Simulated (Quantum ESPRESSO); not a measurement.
Entries from a set of simulations; values are calculated unless marked as measured.

```xyz
2
Lattice="0.000 2.801 2.801 2.801 0.000 2.801 2.801 2.801 0.000" Properties=species:S:1:pos:R:3 pbc="T T T" subject="GaAs (F-43m): modes at Γ and the response to a field" method="DFT LDA, scalar-relativistic, plane waves, PseudoDojo norm-conserving pseudopotentials" program="Quantum ESPRESSO 7.5" settings_of_one_run="cutoff 80 Ry, 10×10×10 k-mesh, fixed occupations, response threshold 1.00e-18, field response on, q point (0, 0, 0)" notes="The field response is not converged in its k mesh. ε∞, the Born charges and what follows from them are probably not converged in the k mesh. Left out of this account: PBE with PseudoDojo NC, since it is gradient-corrected and no frozen-mode check or second program bears its response out; PBEsol with PseudoDojo NC, since it is gradient-corrected and no frozen-mode check or second program bears its response out. What is said of the levels holds for those shown. These are harmonic frequencies at zero temperature: anharmonic shifts and linewidths and thermal expansion are left out." space_group_after_relaxation="F-43m" volume_per_atom="22.0 Å³" gap_on_the_k_mesh="0.492 eV" highest_optical_zone_centre_mode_no_lo_to_term="269.2 cm⁻¹" highest_mode_moved_by_the_lo_to_term_probably_not_converged_in_the_k_mesh="280.0 cm⁻¹" mean_high_frequency_dielectric_constant_probably_not_converged_in_the_k_mesh="23.6" largest_born_charge_in_size_third_of_the_trace_probably_not_converged_in_the_k_mesh="2.19 e" mean_static_dielectric_constant_probably_not_converged_in_the_k_mesh="25.6" imaginary_optical_modes_at_the_zone_centre_no_q_mesh_in_this_session="none"
Ga    0.000    0.000    0.000
As    1.400    1.400    1.400
```

Measured cost of this study's runs, whether or not they are used above (LDA, GaAs, 2 atoms), on shared hosts:

| program | run | k-mesh | cutoff | hardware | runs | wall time |
| --- | --- | --- | --- | --- | --- | --- |
| Quantum ESPRESSO's pw.x | SCF | 6×6×6 | 80 Ry | 4 MPI ranks of Intel Xeon at 2.50GHz (Skylake/Cascade Lake) | 1 | 30 s |
| Quantum ESPRESSO's pw.x | cell relaxation | 10×10×10 | 96 Ry | 4 MPI ranks of Intel Xeon at 2.50GHz (Skylake/Cascade Lake) | 1 | 8.3 min |
| Quantum ESPRESSO's pw.x | SCF | 10×10×10 | 80 Ry | 4 MPI ranks of Intel Xeon at 2.50GHz (Skylake/Cascade Lake) | 2 | 95 s to 1.8 min each |
| Quantum ESPRESSO's ph.x | phonons by linear response | 10×10×10 | 80 Ry | 4 MPI ranks of Intel Xeon at 2.50GHz (Skylake/Cascade Lake) | 1 | 26 min |
| Quantum ESPRESSO's dynmat.x | zone-centre modes, IR and Raman | 10×10×10 | 80 Ry | 1 thread of Intel Xeon at 2.50GHz (Skylake/Cascade Lake) | 2 | 1.1 to 1.2 s each |

Each time is that of one step. Some steps read the files of earlier runs, which need not all be listed here.

[Host names and launcher messages were left out of these logs when they were recorded.]

[Logs are printed without paths, hosts, clocks, repeated set-up lines and the standing remarks that a program may print on its own settings, such as how far it seeks lower states.]

[Hosts, paths, dates, database ids (printed as entryN), source tags and the programs' standing remarks are cut or masked in the printed files.]
